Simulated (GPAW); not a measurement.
# BaAlGeH (P3m1): changed settings of a GW run in GPAW

What do changed inputs do to GW on BaAlGeH (P3m1)?

Method: LDA and many-body steps on it, plane waves, in GPAW 26.7.0.

### 1. Set-up

The structure is trigonal, space group P3m1 (No. 156). Conventional cell: a = 4.345 Å, b = 4.345 Å, c = 5.216 Å, α = 90.00°, β = 90.00°, γ = 120.00°. Nearest to Ba lie 3 H at 2.60 Å. Al has 1 H at 1.73 Å and 3 Ge at 2.55 Å nearest. Nearest to Ge lie 3 Al at 2.55 Å. Nearest to H lie 1 Al at 1.73 Å and 3 Ba at 2.60 Å. Farther neighbours are not listed.

As a file:

```xyz
4
Lattice="4.3448 0.0000 0.0000 -2.1724 3.7627 0.0000 0.0000 0.0000 5.2161" Properties=species:S:1:pos:R:3 pbc="T T T"
Ba    0.0000    0.0000    0.0000
Al    2.1724    1.2542    2.8141
Ge    0.0000    2.5085    2.3738
H     2.1724    1.2542    4.5395
```

The cell and positions come from the Crystallography Open Database and are kept as given unless a step says otherwise. Spin-orbit coupling is left out unless a step names it.

### 2. Base

This step: GPAW 26.7.0; G0W0 on LDA, plane waves, PAW.

Now the one-shot GW correction: screening in the RPA, then the self-energy of the levels asked for.

run.py reads:

```python
import json
import numpy as np
from gpaw.mpi import world
from gpaw.response.g0w0 import G0W0

gw = G0W0('full.gpw',
    filename='gw',
    kpts=[0, 1],
    bands=(7, 11),
    ecut=65,
    nbands=101,
    integrate_gamma='WS',
    mpa={'npoles': 4, 'wrange': [0, 40], 'varpi': 20.0, 'eta0': 0.01, 'eta_rest': 1.0, 'alpha': 1})
gw.calculate()
res = {mode: {k: v for k, v in r.items() if k != 'sigma_eskwn'}
       for mode, r in gw.all_results.items()}

if world.rank == 0:
    with open('result.json', 'w') as f:
        json.dump(res, f, default=lambda x: x.tolist())
```

Command:

```sh
$ mpirun -n 4 gpaw python run.py
```

Numbers of over 12 decimals in the logs are rounded to 6 here.

What it wrote:

```text
Using integrator: PointIntegrator
FrequencyGridDescriptor(from 0.000+0.010j to 40.000+20.000j eV, 8 points)
Nonperiodic BCs:  [False False False]
Using integrator: PointIntegrator
FrequencyGridDescriptor(from 0.000+0.010j to 40.000+20.000j eV, 8 points)
Nonperiodic BCs:  [False False False]
  ___  _ _ _
 |   || | | |
 | | || | | |
 |__ ||_____|
 |___|

BZ k-points: Symmetries present (total): 6

  [... matrices ...]
18 k-points: 3 x 3 x 2 Monkhorst-Pack grid + [0.000000,0.000000,1/4]
6 k-points in the irreducible part of the Brillouin zone
       k-points in crystal coordinates                weights
   0:     0.00000000    0.00000000    0.00000000          1/18
   1:     0.00000000    0.00000000    0.50000000          1/18
   2:     0.33333333    0.00000000    0.00000000          6/18
   3:     0.33333333    0.00000000    0.50000000          6/18
   4:     0.33333333    0.33333333    0.00000000          2/18
   5:     0.33333333    0.33333333    0.50000000          2/18

Distributing spins, k-points and bands (1 x 2 x 4) over 4 processes
Number of blocks: 1

Quasi particle states:
k-points (IBZ indices): [0, 1]
Band range: (7, 11)
  [... matrices ...]
Computational parameters:
Plane wave cut-off: 65 eV
Number of bands: 101
Coulomb cutoff: None
Broadening: 0.1 eV

fxc modes: GW
Kernel: RPA
Using multipole approximation:
  Number of poles: 4
  Energy range: Re(E[-1]) = 1.470 Hartree
  Imaginary range: Im(E[-1]) = 0.735 Hartree
  Imaginary shift: Im(E[1]) = 0.037 Hartree
  Imaginary Origin shift: Im(E[0])= 0.000 Hartree
Summing all q:

Calculating screened Coulomb potential
No Coulomb truncation
FrequencyGridDescriptor(from 0.000+0.010j to 40.000+20.000j eV, 8 points)
Removing empty qpoint cache files...

Calculating chi0 body with:
    Ground state adapter containing:
    Number of spins: 1
    Number of kpoints: 18
    Number of irreducible kpoints: 6
    Number of completely occupied states: 9
    Number of partially occupied states: 9
    Occupied states memory: 2.574921 M / cpu

    Linear response parametrization:
    q_c: [0.0, 0.0, 0.0]
    Number of frequency points: 8
    Planewave cutoff: 65.0
    Number of bands: 101
    Number of planewaves: 109
    Broadening (eta): 1e-06
    comm.size: 4
    kncomm.size: 4
    blockcomm.size: 1

    Memory estimate of potentially large arrays:
        chi0_wGG: 1.450317 M / cpu
Integrating chi0 body.

Symmetries of q_c:
    Direct symmetries (Uq -> q): 6
    Indirect symmetries (TUq -> q): 6
In total 12 allowed symmetries.

  [... matrices ...]
6 groups of equivalent kpoints. 66.666667% reduction.

Integral kind: response function
Integrating chi0 head and wings.

Symmetries of q_c:
    Direct symmetries (Uq -> q): 6
    Indirect symmetries (TUq -> q): 6
In total 12 allowed symmetries.

  [... matrices ...]
6 groups of equivalent kpoints. 66.666667% reduction.

Integral kind: response function wings

Calculating chi0 body with:
    Ground state adapter containing:
    Number of spins: 1
    Number of kpoints: 18
    Number of irreducible kpoints: 6
    Number of completely occupied states: 9
    Number of partially occupied states: 9
    Occupied states memory: 2.574921 M / cpu

[... the further q-points ...]

Results:
f:      Occupation numbers
eps:     KS-eigenvalues [eV]
vxc:     KS vxc [eV]
exx:     Exact exchange [eV]
sigma:   Self-energies [eV]
dsigma:  Self-energy derivatives
Z:       Renormalization factors
qp:      QP-energies [eV]

k-point 0 (0): (0.000, 0.000, 0.000)                GW
band       f     eps     vxc     exx   sigma  dsigma       Z      qp
                                                                   GW
   7   1.000   5.561 -12.117 -13.333   1.235  -0.324   0.755   5.575
   8   1.000   5.561 -12.117 -13.333   1.235  -0.324   0.755   5.575
   9   0.000   7.078 -12.093  -7.955  -3.417  -0.314   0.761   7.627
  10   0.000   9.294 -11.363  -6.648  -4.053  -0.319   0.758   9.796

k-point 1 (1): (0.000, 0.000, 0.500)                GW
band       f     eps     vxc     exx   sigma  dsigma       Z      qp
                                                                   GW
   7   1.000   5.947 -12.583 -13.839   1.281  -0.321   0.757   5.965
   8   1.000   6.010 -11.577 -12.514   0.954  -0.325   0.754   6.022
   9   0.000   7.270 -13.060  -8.702  -3.472  -0.316   0.760   7.943
  10   0.000   7.906 -10.975  -6.584  -3.764  -0.299   0.770   8.389
```

The job ended after 12 s (4 MPI ranks of Arm Neoverse V2, shared host; peak memory 1.5 GiB; 48 s of CPU time).

Numbers from this step:

* G0W0 gap on the points computed: 1.605 eV
* least direct G0W0 gap on the computed points: 1.921 eV
* Z at the valence top: 0.7545
* Z at the conduction bottom: 0.7613
* starting gap on the mesh: 1.069 eV
* k of the valence top: 0, 0, 0.5
* k of the conduction bottom: 0, 0, 0

The gap on the mesh goes from 1.07 eV to 1.60 eV, a correction of +0.54 eV.

### 3. Number of poles

Edit run.py of step 2 so:

```diff
@@ -12,3 +12,3 @@
     integrate_gamma='WS',
-    mpa={'npoles': 4, 'wrange': [0, 40], 'varpi': 20.0, 'eta0': 0.01, 'eta_rest': 1.0, 'alpha': 1})
+    mpa={'npoles': 6, 'wrange': [0, 30], 'varpi': 20.0, 'eta0': 0.01, 'eta_rest': 1.0, 'alpha': 1})
 gw.calculate()
```

Command:

```sh
$ mpirun -n 4 gpaw python run.py
```

What it wrote:

```text
Using integrator: PointIntegrator
FrequencyGridDescriptor(from 0.000+0.010j to 30.000+20.000j eV, 12 points)
Nonperiodic BCs:  [False False False]
Using integrator: PointIntegrator
FrequencyGridDescriptor(from 0.000+0.010j to 30.000+20.000j eV, 12 points)
Nonperiodic BCs:  [False False False]
  ___  _ _ _
 |   || | | |
 | | || | | |
 |__ ||_____|
 |___|

BZ k-points: Symmetries present (total): 6

  [... matrices ...]
18 k-points: 3 x 3 x 2 Monkhorst-Pack grid + [0.000000,0.000000,1/4]
6 k-points in the irreducible part of the Brillouin zone
       k-points in crystal coordinates                weights
   0:     0.00000000    0.00000000    0.00000000          1/18
   1:     0.00000000    0.00000000    0.50000000          1/18
   2:     0.33333333    0.00000000    0.00000000          6/18
   3:     0.33333333    0.00000000    0.50000000          6/18
   4:     0.33333333    0.33333333    0.00000000          2/18
   5:     0.33333333    0.33333333    0.50000000          2/18

Distributing spins, k-points and bands (1 x 2 x 4) over 4 processes
Number of blocks: 1

Quasi particle states:
k-points (IBZ indices): [0, 1]
Band range: (7, 11)
  [... matrices ...]
Computational parameters:
Plane wave cut-off: 65 eV
Number of bands: 101
Coulomb cutoff: None
Broadening: 0.1 eV

fxc modes: GW
Kernel: RPA
Using multipole approximation:
  Number of poles: 6
  Energy range: Re(E[-1]) = 1.102 Hartree
  Imaginary range: Im(E[-1]) = 0.735 Hartree
  Imaginary shift: Im(E[1]) = 0.037 Hartree
  Imaginary Origin shift: Im(E[0])= 0.000 Hartree
Summing all q:

Calculating screened Coulomb potential
No Coulomb truncation
FrequencyGridDescriptor(from 0.000+0.010j to 30.000+20.000j eV, 12 points)
Removing empty qpoint cache files...

Calculating chi0 body with:
[...]
q_c: [0.0, 0.0, 0.0]
    Number of frequency points: 12
    Planewave cutoff: 65.0
    Number of bands: 101
    Number of planewaves: 109
    Broadening (eta): 1e-06
    comm.size: 4
    kncomm.size: 4
    blockcomm.size: 1

    Memory estimate of potentially large arrays:
        chi0_wGG: 2.175476 M / cpu
Integrating chi0 body.

Symmetries of q_c:
    Direct symmetries (Uq -> q): 6
    Indirect symmetries (TUq -> q): 6
In total 12 allowed symmetries.

  [... matrices ...]
6 groups of equivalent kpoints. 66.666667% reduction.

Integral kind: response function
Integrating chi0 head and wings.

Symmetries of q_c:
    Direct symmetries (Uq -> q): 6
    Indirect symmetries (TUq -> q): 6
In total 12 allowed symmetries.

  [... matrices ...]
6 groups of equivalent kpoints. 66.666667% reduction.

Integral kind: response function wings

Calculating chi0 body with:
    Ground state adapter containing:
    Number of spins: 1
    Number of kpoints: 18
    Number of irreducible kpoints: 6
    Number of completely occupied states: 9
    Number of partially occupied states: 9
    Occupied states memory: 2.574921 M / cpu

[... the further q-points ...]

Results:
f:      Occupation numbers
eps:     KS-eigenvalues [eV]
vxc:     KS vxc [eV]
exx:     Exact exchange [eV]
sigma:   Self-energies [eV]
dsigma:  Self-energy derivatives
Z:       Renormalization factors
qp:      QP-energies [eV]

k-point 0 (0): (0.000, 0.000, 0.000)                GW
band       f     eps     vxc     exx   sigma  dsigma       Z      qp
                                                                   GW
   7   1.000   5.561 -12.117 -13.333   1.246  -0.351   0.740   5.583
   8   1.000   5.561 -12.117 -13.333   1.246  -0.351   0.740   5.583
   9   0.000   7.078 -12.093  -7.955  -3.425  -0.336   0.748   7.611
[...]
k-point 1 (1): (0.000, 0.000, 0.500)                GW
band       f     eps     vxc     exx   sigma  dsigma       Z      qp
                                                                   GW
[...]
9   0.000   7.270 -13.060  -8.702  -3.481  -0.338   0.748   7.926
  10   0.000   7.906 -10.975  -6.584  -3.770  -0.319   0.758   8.377
```

The job ended after 14 s (4 MPI ranks; peak memory 1.6 GiB).

Numbers from this step:

- G0W0 gap on the points computed: 1.582 eV
- least direct G0W0 gap on the computed points: 1.897 eV
- Z at the valence top: 0.7391
- Z at the conduction bottom: 0.7483
- starting gap on the mesh: 1.069 eV
- k of the valence top: 0, 0, 0.5
- k of the conduction bottom: 0, 0, 0

Against G0W0 in GPAW (3×3×2 mesh, 101 bands, screening to 65 eV, multipole), the gap moves by −0.023 eV.

### 4. The runs together

Times are wall times on 4 MPI ranks of Arm Neoverse V2, shared host, good to a factor of about two.

```csv
run,mesh,bands,screening cutoff (eV),DFT gap (eV),gap on the mesh (eV),direct (eV),time
base,3×3×2,101,65,1.069,1.605,1.921,12 s
number of poles,3×3×2,101,65,1.069,1.582,1.897,14 s
```

### 5. Summary of results

```json
{"base": "1.605 eV", "number of poles": "1.582 eV", "known limits": "not at the basis limit; no spin-orbit coupling; coarse k mesh"}
```

In words: Number of poles: −0.023 eV against base. Bands and cutoff are finite, so the gap is not at the basis limit. The miss can reach some tenths of an eV and take either sign; the mesh is an error of its own. These stock PAW sets were not made for GW; the filled d or f shell of Ge lies in the frozen core, which bears on start and correction. In the G0W0 runs levels were corrected at 2 k points alone, so a gap called «on the mesh» is the least over those, and an edge elsewhere would be missed. The 3×3×2 mesh is coarse for this cell, which bears on the long-range parts of exchange and screening. The many-body steps are scalar-relativistic: spin-orbit coupling is not in them.

[Paths, hosts, dates, memory and timing lines, banners, echoed tables and standing remarks are left out of the program output.]

[Logs are printed without paths, hosts, clocks, repeated set-up lines and the standing remarks that a program may print on its own settings, such as how far it seeks lower states.]

[Runs of the session that timed out or met a known fault of the program may be left out.]

[Hosts, paths, dates, database ids (printed as entryN), source tags and the programs' standing remarks are cut or masked in the printed files.]
